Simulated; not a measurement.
# Monolayer T-NiO2: surface electronic structure, part 2 of 4

Wanted: the bands by layer, the work function or ionisation potential, and valence spectra of monolayer T-NiO2.

DFT, PBEsol+U, plane-wave PAW, default files, scalar-relativistic.

So far. Step 2 (The crystal that the slab is cut from): The cell carries a net spin moment of 0.00 μB and an absolute one of 2.85 μB, so the moments cancel. Forces of up to 0.62 eV/Å remain, so this geometry is not at rest at this level. At -10.5 GPa the cell is away from the equilibrium volume of this level: left free, it would shrink.

### 3. Relaxing the atoms

System of this step: NiO2. The cell holds 3 atoms: 2 O and 1 Ni. Its edges and angles: a = 2.912 Å, b = 2.912 Å, c = 16.881 Å, α = 90.0°, β = 90.0°, γ = 120.0°. It derives from NiO2. How the cell was made: sheets cut from a layered crystal; 1 sheet. Regions: L1, 1 atom (1 O); L2, 1 atom (1 Ni); L3, 1 atom (1 O). Vacuum lies along c.

The cut or typed positions aren't at rest, and spectra shift with geometry, so the relaxation comes first. A dispersion term is on.

Contents of input.yaml:

```yaml
crystal:
  lattice:
    - [2.912151735, 0.0, 0.0]
    - [-1.456075868, 2.521997382, 0.0]
    - [0.0, 0.0, 16.8805057927]
  atoms:
    - { symbol: O, position: [0.333333333, 0.666666667, 0.555700517] }
    - { symbol: Ni, position: [0.0, 0.0, 0.5], spin: 1.0 }
    - { symbol: O, position: [0.666666667, 0.333333333, 0.444299483] }
magnetization:
  spin_polarized: true
kpoints:
  mp_grid: { grid: [12, 12, 1] }
scf:
  occupations: { method: fermi_dirac, width: 0.05 }
  n_extra_bands: 8
hamiltonian:
  xc: pbesol
  pseudopotentials: { kind: paw }
  dispersion: d3bj
  hubbard: [{ species: Ni, l: d, u_eff: 6.2 }]
output:
  forces: true
  write_potential: true
  volumetric_format: []
relax:
  f_tol: 0.03
  max_steps: 45
  cell: { fix: [c, alpha, beta] }
```

On the command line:

```
dft run input.yaml --threads 2 --pin off --max-ram 4096MiB --backend cpu --events-out ev --progress --plain --runs-dir out
```

Numbers of over 12 decimals in the logs are rounded to 6 here.

The log of the run:

```text
[...]
Crystal: 3 atoms, lattice volume = 123.978 Å³
Basis set: ecut = 420 eV, 2385 PW (Γ), exchange–correlation on 40×40×240 points (8 copies of the dense FFT grid, shifted against one another)
Bands: 23, of which v1, the nominal top of the filled ones, is band 15 counted from 1 (14 counted from 0)
Symmetry: 12 space group operations
[...]
k-points: 19 of 144
[...]
Starting moments: Σ|m| = 1 μB on 1 of 3 sites
[...]
SCF iter   1: F=—  HF=-6919.434573 eV  |F-HF|=—  |Δ(HF+E_count)|=         —  Δρ=3.77e-2 (↑3.77e-2 ↓3.54e-2)  dr2=2.06e0  dr2_m=5.86e-1  M=0.096 μB ∫|m|=0.791 μB  β_m=0.30  ethr=3.10e-3  ⟨swp⟩=6.6  Hψ=4583  notcnv=0  defer=2
[...]
SCF iter  40: F=-6920.596820 eV  HF=-6920.596820 eV  |F-HF|=7.77e-10  |Δ(HF+E_count)|=   1.41e-8  Δρ=2.54e-6 (↑2.54e-6 ↓1.00e-6)  dr2=2.70e-9  dr2_m=3.21e-9  M=-0.000 μB ∫|m|=1.418 μB  ethr=9.64e-12  ⟨swp⟩=6.8  Hψ=5014  notcnv=0
SCF 1 converged in 40 iterations: F = -6920.596820 eV  dr2 = 2.70e-9
[...]
relax step   1: F+E_penalty+E_count = -6920.59681974 eV  Δ(F+E_penalty+E_count) = +0.000e0 eV  max|allowed force component| = 6.241e-1 eV/Å  Δτ_max = 0.0000 Å  P = -3.472 GPa  Ω = 123.978 Å³  fix = [c, alpha, beta]  reactions: c -1.528 GPa  (40 SCF iters, dr2 threshold 1.00e-7 eV, accepted)
Crystal: 3 atoms, lattice volume = 119.412 Å³
Basis set: ecut = 420 eV, 2337 PW (Γ), exchange–correlation on 40×40×240 points (8 copies of the dense FFT grid, shifted against one another)
[...]
Starting moments: Σ|m| = 1 μB on 1 of 3 sites; this step starts from the density that it was given
[...]
iter 1 solved again at ethr=9.08e-5 eV; its pass at ethr=3.10e-3 eV (dr2=2.73e-2 eV) is discarded
[...]
SCF iter  14: F=-6920.705052 eV  HF=-6920.705052 eV  |F-HF|=1.51e-8  |Δ(HF+E_count)|=   8.91e-7  Δρ=3.64e-6 (↑1.30e-6 ↓3.64e-6)  dr2=1.97e-8  dr2_m=1.80e-9  M=-0.000 μB ∫|m|=0.748 μB  ethr=4.01e-11  ⟨swp⟩=7.1  Hψ=6413  notcnv=0
SCF 2 converged in 14 iterations: F = -6920.705052 eV  dr2 = 1.97e-8
relax step   2: F+E_penalty+E_count = -6920.70505177 eV  Δ(F+E_penalty+E_count) = -1.082e-1 eV  max|allowed force component| = 6.374e-1 eV/Å  Δτ_max = 0.0121 Å  P = -3.014 GPa  Ω = 119.412 Å³  energy of the carried Pulay correction = +6.795e-3 eV  fix = [c, alpha, beta]  reactions: c -1.592 GPa  (14 SCF iters, dr2 threshold 3.00e-7 eV, accepted)
Crystal: 3 atoms, lattice volume = 107.895 Å³
Basis set: ecut = 420 eV, 2139 PW (Γ), exchange–correlation on 40×40×240 points (8 copies of the dense FFT grid, shifted against one another)
[...]
SCF iter  13: F=-6920.604693 eV  HF=-6920.604693 eV  |F-HF|=7.82e-11  |Δ(HF+E_count)|=  6.66e-10  Δρ=3.98e-7 (↑3.98e-7 ↓1.92e-7)  dr2=1.62e-10  dr2_m=3.92e-11  M=0.000 μB ∫|m|=0.000 μB  ethr=5.66e-12  ⟨swp⟩=6.7  Hψ=4909  notcnv=0
WARN: the starting moments were not kept: the SCF closed with an absolute magnetisation of 7.6e-6 μB, where they sum to 1 μB in size (1 site). That is at most 0.1 of that sum. Measured as dr2_m measures the in/out step, that magnetisation stands 6.5e-11 eV from none, at or under the dr2_threshold of 3.0e-7 eV: it is no larger than a step whose dr2_m would equal this threshold. The system may hold no moment; this SCF  [...]
SCF 3 converged in 13 iterations: F = -6920.604693 eV  dr2 = 1.62e-10
relax step   3: F+E_penalty+E_count = -6920.60469323 eV  Δ(F+E_penalty+E_count) = +1.004e-1 eV  max|allowed force component| = 2.020e0 eV/Å  Δτ_max = 0.0693 Å  P = +6.289 GPa  Ω = 107.895 Å³  energy of the carried Pulay correction = +2.513e-2 eV  fix = [c, alpha, beta]  (13 SCF iters, dr2 threshold 3.00e-7 eV, rejected (line search))
[...]
relax step   4: F+E_penalty+E_count = -6920.80396505 eV  Δ(F+E_penalty+E_count) = -9.891e-2 eV  max|allowed force component| = 2.634e-1 eV/Å  Δτ_max = 0.0031 Å  P = -0.921 GPa  Ω = 113.741 Å³  energy of the carried Pulay correction = +1.560e-2 eV  fix = [c, alpha, beta]  reactions: c -0.623 GPa  (17 SCF iters, accepted)
[...]
relax step   5: F+E_penalty+E_count = -6920.81229329 eV  Δ(F+E_penalty+E_count) = -8.328e-3 eV  max|allowed force component| = 4.098e-3 eV/Å  Δτ_max = 0.0067 Å  P = +0.085 GPa  Ω = 112.361 Å³  energy of the carried Pulay correction = +1.780e-2 eV  fix = [c, alpha, beta]  reactions: c +0.108 GPa  (13 SCF iters, dr2 threshold 3.00e-7 eV, accepted)
[...]
relax step   6: F+E_penalty+E_count = -6920.81212745 eV  Δ(F+E_penalty+E_count) = +1.658e-4 eV  max|allowed force component| = 4.191e-3 eV/Å  Δτ_max = 0.0002 Å  P = +0.027 GPa  Ω = 112.481 Å³  energy of the carried Pulay correction = +1.761e-2 eV  fix = [c, alpha, beta]  reactions: c +0.085 GPa  (7 SCF iters, dr2 threshold 1.33e-8 eV, accepted)
[...]
relax step   7: F+E_penalty+E_count = -6920.80212855 eV  Δ(F+E_penalty+E_count) = +9.999e-3 eV  max|allowed force component| = 4.243e-3 eV/Å  Δτ_max = 0.0000 Å  P = -0.126 GPa  Ω = 112.481 Å³  fix = [c, alpha, beta]  reactions: c -0.017 GPa  stress off target by 1.81e-1 GPa on what of the cell is left free  SCF on the basis re-selected at this cell (its energy is not comparable with the rows above)  (7 SCF iters)
[...]
relax step   8: F+E_penalty+E_count = -6920.80285875 eV  Δ(F+E_penalty+E_count) = -7.302e-4 eV  max|allowed force component| = 7.604e-4 eV/Å  Δτ_max = 0.0017 Å  P = +0.000 GPa  Ω = 112.143 Å³  energy of the carried Pulay correction = +5.463e-4 eV  fix = [c, alpha, beta]  reactions: c -0.001 GPa  (10 SCF iters, accepted)
[...]
SCF iter   1: F=—  HF=-6920.802169 eV  |F-HF|=—  |Δ(HF+E_count)|=         —  Δρ=1.11e-5 (↑1.10e-5 ↓1.11e-5)  dr2=1.01e-7  dr2_m=1.96e-11  M=0.000 μB ∫|m|=0.000 μB  β_m=0.30  ethr=1.04e-6  ⟨swp⟩=4.0  Hψ=7534  notcnv=0
eigensolver tolerance schedule: the retry pair's looser diagonalisation over-reported the residual by 3092.31 of it (diagonalisation noise at an unbounded share of the residual, at the tolerance the schedule requests for it); recorded, not acted on — ethr = c·dr2/N_el stays at c = 1.0e-1
[...]
SCF iter   2: F=—  HF=-6920.802169 eV  |F-HF|=—  |Δ(HF+E_count)|=   3.71e-7  Δρ=6.94e-6 (↑6.94e-6 ↓6.87e-6)  dr2=5.40e-8  dr2_m=1.77e-11  M=0.000 μB ∫|m|=0.000 μB  β_m=0.35  ethr=3.35e-10  ⟨swp⟩=4.2  Hψ=2196  notcnv=0
[...]
SCF iter   7: F=-6920.802169 eV  HF=-6920.802169 eV  |F-HF|=1.46e-11  |Δ(HF+E_count)|=  1.27e-11  Δρ=1.41e-7 (↑1.41e-7 ↓4.91e-8)  dr2=6.99e-12  dr2_m=8.88e-12  M=0.000 μB ∫|m|=0.000 μB  ethr=1.00e-12  ⟨swp⟩=5.3  Hψ=3900  notcnv=0
[...]
SCF 9 converged in 7 iterations: F = -6920.802169 eV  dr2 = 6.99e-12
relax step   9: F+E_penalty+E_count = -6920.80216896 eV  Δ(F+E_penalty+E_count) = +6.898e-4 eV  max|allowed force component| = 6.934e-4 eV/Å  Δτ_max = 0.0000 Å  P = -0.005 GPa  Ω = 112.143 Å³  fix = [c, alpha, beta]  reactions: c -0.003 GPa  stress off target by 6.45e-3 GPa on what of the cell is left free  SCF on the basis re-selected at this cell (its energy is not comparable with the rows above)  (7 SCF iters)
[...]
WARN: The output density's exchange-correlation potential varies sharply where the density is thin. Do not read a vacuum level from v_tot or v_xc, or from such a field of the output density. On a cell that repeats whose density bears no net charge and no dipole along the vacuum's axis use v_es (v_loc + v_h of the components); under efield.dipole_correction with no amplitude use v_es + v_field, which holds any externa [...]
SCF converged after 7 iterations
Magnetization: 0.0000 μB (15.0000 up, 15.0000 down)
Absolute magnetization: 0.0000 μB (∫|ρ↑−ρ↓|, with the PAW one-centre terms)
[...]
Per-site moments (μB) at R_I (Å): [(-8.164853698864447e-6, 0.767271), (1.7685412278820124e-5, 0.767271), (-8.164853698854977e-6, 0.767271)]
Free energy (F): -6920.802169 eV
[...]
Internal energy: -6920.802169 eV  (E = F + TS)
E sigma→0 (E₀):  -6920.802169 eV
Fermi energy:    -3.597933 eV
[...]
--- Forces (eV/Å), atoms counted from 1 ---
  atom   1  O     -0.00000000    -0.00000000     0.00069337
  atom   2  Ni     0.00000000    -0.00000000     0.00000000
  atom   3  O      0.00000000     0.00000000    -0.00069337
  max |Σ_I F_I| component: 9.25e-18 eV/Å
--- Stress (GPa, compression-positive) ---
       -0.006448       0.000000       0.000000
        0.000000      -0.006448       0.000000
        0.000000      -0.000000      -0.003490
  P = ⅓ Tr σ = -0.0055 GPa (-0.055 kbar)
--- Band table (eV; the first three rows and the last of 38) ---
  k-point 0 ↑: bands = [... 11 lower, -5.3251, -5.2133, -4.8142, -4.8142, -1.4896, -1.4896, 3.5276, 4.0425, ... 4 higher]
  k-point 1 ↑: bands = [... 11 lower, -5.5752, -5.0659, -4.8370, -4.8225, -1.7315, -1.5336, 3.7533, 4.2145, ... 4 higher]
  k-point 2 ↑: bands = [... 11 lower, -6.0890, -4.9773, -4.9060, -4.7357, -2.2789, -1.6222, 4.3695, 4.7199, ... 4 higher]
  k-point 18 ↓: bands = [... 11 lower, -7.7023, -6.6779, -5.7732, -5.7732, -2.2247, -2.2247, 10.8763, 10.9945, ... 4 higher]
Occupation matrices written to <dir>
--- The result so far, ahead of a search for a lower minimum behind the relaxation; the run's own can be another ---
--- Relaxed structure (7 steps of the walk, 6 accepted, 2 SCFs on fresh bases) ---
  F+E_penalty+E_count = -6920.80216896 eV   max|allowed force component| = 6.934e-4 eV/Å   (the final SCF, on the basis selected at the relaxed cell)
  cell:  # Å, volume = 112.1433 Å³
    - [2.769674, 2.745515573424997e-10, 0]
    - [-1.384837, 2.398608, 0]
    - [0, 0, 16.8805057927]
  atoms:
    - { symbol: O, position: [0.333333, 0.666667, 0.556286] }
    - { symbol: Ni, position: [0, 0, 0.500000] }
    - { symbol: O, position: [0.666667, 0.333333, 0.443714] }
--- Search for a lower minimum behind the relaxation: the rows below count on from the relaxation's ---
SCF iter   1: F=—  HF=-6919.717069 eV  |F-HF|=—  |Δ(HF+E_count)|=         —  Δρ=4.72e-2 (↑4.72e-2 ↓3.93e-2)  dr2=2.63e0  dr2_m=7.78e-1  M=0.013 μB ∫|m|=0.655 μB  β_m=0.30  ethr=3.10e-3  ⟨swp⟩=6.9  Hψ=4758  notcnv=0  defer=6
[...]
SCF iter   8: F=—  HF=-6920.773939 eV  |F-HF|=—  |Δ(HF+E_count)|=   5.49e-3  Δρ=5.21e-3 (↑5.21e-3 ↓2.51e-3)  dr2=9.58e-3  dr2_m=1.44e-2  M=0.000 μB ∫|m|=0.515 μB  β_m=0.30  ethr=1.54e-5  ⟨swp⟩=3.0  Hψ=2302  notcnv=0  defer=57
[...]
spin-set hold released at iteration 8 (site moments contracting): the magnetisation degrees of freedom join the quasi-Newton model from the next iteration; the mixer history was flushed
SCF iter   9: F=—  HF=-6920.784300 eV  |F-HF|=—  |Δ(HF+E_count)|=   1.04e-2  Δρ=4.50e-3 (↑1.62e-3 ↓4.50e-3)  dr2=8.88e-3  dr2_m=8.90e-3  M=0.000 μB ∫|m|=0.502 μB  β_m=0.38  ethr=1.54e-5  ⟨swp⟩=2.5  Hψ=1634  notcnv=0  defer=57
[...]
SCF iter  23: F=-6920.802169 eV  HF=-6920.802169 eV  |F-HF|=4.48e-10  |Δ(HF+E_count)|=  6.64e-11  Δρ=3.75e-7 (↑3.64e-7 ↓3.75e-7)  dr2=4.85e-10  dr2_m=2.11e-12  M=0.000 μB ∫|m|=0.000 μB  ethr=3.93e-12  ⟨swp⟩=1.0  Hψ=2228  notcnv=0
SCF 1 converged in 23 iterations: F = -6920.802169 eV  dr2 = 4.85e-10
SCF converged after 7 iterations
Magnetization: 0.0000 μB (15.0000 up, 15.0000 down)
Absolute magnetization: 0.0000 μB (∫|ρ↑−ρ↓|, with the PAW one-centre terms)
[...]
Per-site moments (μB) at R_I (Å): [(-8.164853698864447e-6, 0.767271), (1.7685412278820124e-5, 0.767271), (-8.164853698854977e-6, 0.767271)]
Free energy (F): -6920.802169 eV
[...]
Internal energy: -6920.802169 eV  (E = F + TS)
E sigma→0 (E₀):  -6920.802169 eV
Fermi energy:    -3.597933 eV
[...]
--- Forces (eV/Å), atoms counted from 1 ---
  atom   1  O     -0.00000000    -0.00000000     0.00069337
  atom   2  Ni     0.00000000    -0.00000000     0.00000000
  atom   3  O      0.00000000     0.00000000    -0.00069337
  max |Σ_I F_I| component: 9.25e-18 eV/Å
--- Stress (GPa, compression-positive) ---
       -0.006448       0.000000       0.000000
        0.000000      -0.006448       0.000000
        0.000000      -0.000000      -0.003490
  P = ⅓ Tr σ = -0.0055 GPa (-0.055 kbar)
--- Band table (eV; the first three rows and the last of 38) ---
  k-point 0 ↑: bands = [... 11 lower, -5.3251, -5.2133, -4.8142, -4.8142, -1.4896, -1.4896, 3.5276, 4.0425, ... 4 higher]
  k-point 1 ↑: bands = [... 11 lower, -5.5752, -5.0659, -4.8370, -4.8225, -1.7315, -1.5336, 3.7533, 4.2145, ... 4 higher]
  k-point 2 ↑: bands = [... 11 lower, -6.0890, -4.9773, -4.9060, -4.7357, -2.2789, -1.6222, 4.3695, 4.7199, ... 4 higher]
  k-point 18 ↓: bands = [... 11 lower, -7.7023, -6.6779, -5.7732, -5.7732, -2.2247, -2.2247, 10.8763, 10.9945, ... 4 higher]
--- Relaxed structure (7 steps of the walk, 6 accepted, 2 SCFs on fresh bases) ---
[...]
cell:  # Å, volume = 112.1433 Å³
    - [2.769674, 2.745515573424997e-10, 0]
    - [-1.384837, 2.398608, 0]
    - [0, 0, 16.8805057927]
  atoms:
    - { symbol: O, position: [0.333333, 0.666667, 0.556286] }
    - { symbol: Ni, position: [0, 0, 0.500000] }
    - { symbol: O, position: [0.666667, 0.333333, 0.443714] }
```

Elapsed: 64 s, on 2 threads of Arm Neoverse V1, shared host; peak memory 0.47 GiB; 2.1 min of CPU time.

Relaxation path:

```
step  energy less that of the first step (eV)  largest force component (eV/Å)  pressure (GPa)  volume (Å³)
   1                                   0.0000                          0.6241           -3.47       123.98
   2                                  -0.1082                          0.6374           -3.01       119.41
   3                                  -0.0079                          2.0195            6.29       107.89
   4                                  -0.2071                          0.2634           -0.92       113.74
   5                                  -0.2155                          0.0041            0.08       112.36
   6                                  -0.2153                          0.0042            0.03       112.48
  7*                                  -0.2053                          0.0042           -0.13       112.48
   8                                  -0.2060                          0.0008            0.00       112.14
  9*                                  -0.2053                          0.0007           -0.01       112.14
  9*                                  -0.2053                          0.0007           -0.01       112.14
```

Relaxation steps marked * repeat the geometry before them on a plane-wave basis chosen anew for their cell, so energy and pressure can jump there. Relaxation step 3 was tried and not accepted.

The run keeps the 12 symmetry operations that it works with, so distortions that break them were not tested.

```
cell as run  before  after  change
      a (Å)   2.912  2.770  -4.9 %
      b (Å)   2.912  2.770  -4.9 %
```

Final coordinates:

```cif
data_structure
_symmetry_space_group_name_H-M 'P 1'
_symmetry_Int_Tables_number 1
_cell_length_a 2.7697
_cell_length_b 2.7697
_cell_length_c 16.8805
_cell_angle_alpha 90.000
_cell_angle_beta 90.000
_cell_angle_gamma 120.000
_cell_volume 112.14
loop_
_atom_site_label
_atom_site_type_symbol
_atom_site_fract_x
_atom_site_fract_y
_atom_site_fract_z
_atom_site_occupancy
O1 O 0.33333 0.66667 0.55629 1
Ni2 Ni 0.00000 0.00000 0.50000 1
O3 O 0.66667 0.33333 0.44371 1
```

Numbers from this step:

```
free energy                                                         : -6920.8022 eV
Fermi energy                                                        : -3.598 eV
symmetry operations                                                 : 12
pressure                                                            : -0.005462 GPa
gap on the k-mesh                                                   : 1.957 eV
ionisation potential, upper face                                    : 8.821 eV
upper vacuum level less the lowest empty level (Kohn–Sham affinity) : 6.864 eV
ionisation potential, lower face                                    : 8.821 eV
```

The relaxation ends with a largest force component of 6.9e-4 eV/Å. The starting moments have collapsed: the run ends non-magnetic.

### 4. Layer-resolved bands, DOS and potential

The main run: bands along the zone's path, the projected DOS and the planar potential.

Contents of input.yaml:

```yaml
crystal:
  lattice:
    - [2.7696742781, 3.0e-10, 0.0]
    - [-1.3848371393, 2.3986082849, 0.0]
    - [0.0, 0.0, 16.8805057927]
  atoms:
    - { symbol: O, position: [0.3333333333, 0.6666666667, 0.5562860359] }
    - { symbol: Ni, position: [0.0, 0.0, 0.5], spin: 1.0 }
    - { symbol: O, position: [0.6666666667, 0.3333333333, 0.4437139641] }
magnetization:
  spin_polarized: true
kpoints:
  mp_grid: { grid: [18, 18, 1] }
scf:
  occupations: { method: fermi_dirac, width: 0.05 }
  n_extra_bands: 8
hamiltonian:
  xc: pbesol
  pseudopotentials: { kind: paw }
  hubbard: [{ species: Ni, l: d, u_eff: 6.2 }]
output:
  forces: true
  write_potential: true
  volumetric_format: []
  efg: { contact_densities: true }
  dos:
    projected: true
    de: 0.05
    e_range: [-30, 12]
    method: { smearing: { sigma: 0.15, scheme: gaussian } }
  eigenstates:
    kpoints:
      - [0.33333333, 0.33333333, 0.0]
      - [0.31666667, 0.31666667, 0.0]
      - [0.3, 0.3, 0.0]
      - [0.28333333, 0.28333333, 0.0]
      - [0.26666667, 0.26666667, 0.0]
      - [0.25, 0.25, 0.0]
      # [... 40 more points ...]
      - [0.36666667, 0.26666667, 0.0]
      - [0.35, 0.3, 0.0]
    e_range: [-8.0, 4.0]
    unfold:
      supercell_matrix: [[1, 0, 0], [0, 1, 0], [0, 0, 1]]
      layers:
        axis: 3
        edges: [0.20734, 0.41468, 0.42949, 0.57051, 0.58532, 0.79266]
```

The log of the run:

```text
[...]
Crystal: 3 atoms, lattice volume = 112.143 Å³
Basis set: ecut = 420 eV, 2217 PW (Γ), exchange–correlation on 40×40×240 points (8 copies of the dense FFT grid, shifted against one another)
Bands: 23, of which v1, the nominal top of the filled ones, is band 15 counted from 1 (14 counted from 0)
Symmetry: 12 space group operations
[...]
k-points: 37 of 324
[...]
Starting moments: Σ|m| = 1 μB on 1 of 3 sites
[...]
SCF iter   1: F=—  HF=-6919.506190 eV  |F-HF|=—  |Δ(HF+E_count)|=         —  Δρ=4.72e-2 (↑4.72e-2 ↓3.94e-2)  dr2=2.63e0  dr2_m=7.80e-1  M=0.012 μB ∫|m|=0.655 μB  β_m=0.30  ethr=3.10e-3  ⟨swp⟩=6.9  Hψ=9315  notcnv=0  defer=9
[...]
SCF iter  23: F=-6920.592228 eV  HF=-6920.592228 eV  |F-HF|=1.63e-10  |Δ(HF+E_count)|=  1.39e-10  Δρ=3.33e-7 (↑3.33e-7 ↓2.31e-7)  dr2=2.01e-10  dr2_m=1.73e-11  M=0.000 μB ∫|m|=0.000 μB  ethr=1.76e-11  ⟨swp⟩=6.9  Hψ=9317  notcnv=0
SCF 1 converged in 23 iterations: F = -6920.592228 eV  dr2 = 2.01e-10
[...]
NSCF: frozen V_eff on 48 k-points
SCF converged after 23 iterations
Magnetization: 0.0000 μB (15.0000 up, 15.0000 down)
Absolute magnetization: 0.0000 μB (∫|ρ↑−ρ↓|, with the PAW one-centre terms)
[...]
Per-site moments (μB) at R_I (Å): [(-4.543347963992447e-6, 0.767271), (1.076328212521059e-5, 0.767271), (-4.54334796397561e-6, 0.767271)]
Free energy (F): -6920.592228 eV
[...]
Internal energy: -6920.592228 eV  (E = F + TS)
E sigma→0 (E₀):  -6920.592228 eV
Fermi energy:    -3.594806 eV
[...]
--- Forces (eV/Å), atoms counted from 1 ---
  atom   1  O     -0.00000000     0.00000000     0.00602825
  atom   2  Ni    -0.00000000     0.00000000     0.00000000
  atom   3  O      0.00000000    -0.00000000    -0.00602825
  max |Σ_I F_I| component: 5.07e-28 eV/Å
--- PAW observables at the nuclei: V_zz in 10²¹ V/m², potentials from the cell's mean, atoms counted from 1 ---
  atom   1  O  V_zz =    -3.707085   η = 0.0000   by run symmetry: allowed
            electrostatic potential = -609.980971 V   contact ρ = 2147.361174 e/Å³   contact ρ_s (e/Å³): all electrons +0.000016, valence +0.000007
  atom   2  Ni V_zz =    -2.510523   η = 0.0000   by run symmetry: allowed
[...]
atom   3  O  V_zz =    -3.707085   η = 0.0000   by run symmetry: allowed
[...]
--- Band table (eV; the first three rows and the last of 74) ---
  k-point 0 ↑: bands = [... 11 lower, -5.3251, -5.2133, -4.8142, -4.8142, -1.4896, -1.4896, 3.5276, 4.0425, ... 4 higher]
  k-point 1 ↑: bands = [... 11 lower, -5.4427, -5.1442, -4.8231, -4.8164, -1.6008, -1.5101, 3.6296, 4.1192, ... 4 higher]
  k-point 2 ↑: bands = [... 11 lower, -5.7380, -4.9745, -4.8544, -4.8365, -1.8985, -1.5624, 3.9204, 4.3468, ... 4 higher]
  k-point 36 ↓: bands = [... 11 lower, -7.7023, -6.6779, -5.7732, -5.7732, -2.2247, -2.2247, 10.8763, 10.9944, ... 4 higher]
Occupation matrices written to <dir>
```

The job ended after 23 s (2 threads; peak memory 0.53 GiB).

Numbers from this step:

```yaml
free_energy: -6920.5922 eV
fermi_energy: -3.595 eV
gap_on_the_k_mesh: 1.947 eV
zero_of_energy: valence-band maximum
share_of_occupied_states_in_no_projected_shell: 0.0051 of the occupied states in the window
ionisation_potential_upper_face: 8.809 eV
upper_vacuum_level_less_the_lowest_empty_level_kohn_sham_affinity: 6.863 eV
ionisation_potential_lower_face: 8.809 eV
```

[end of part 2 of 4]

[Logs are printed without paths, hosts, clocks, repeated set-up lines and the standing remarks that a program may print on its own settings, such as how far it seeks lower states.]

[Hosts, paths, dates, database ids (printed as entryN), source tags and the programs' standing remarks are cut or masked in the printed files.]

[Maps of the electrostatic potential energy from the program leave out the sawtooth potential of an applied field or a dipole correction, so their vacuum need not be flat; work functions include it.]
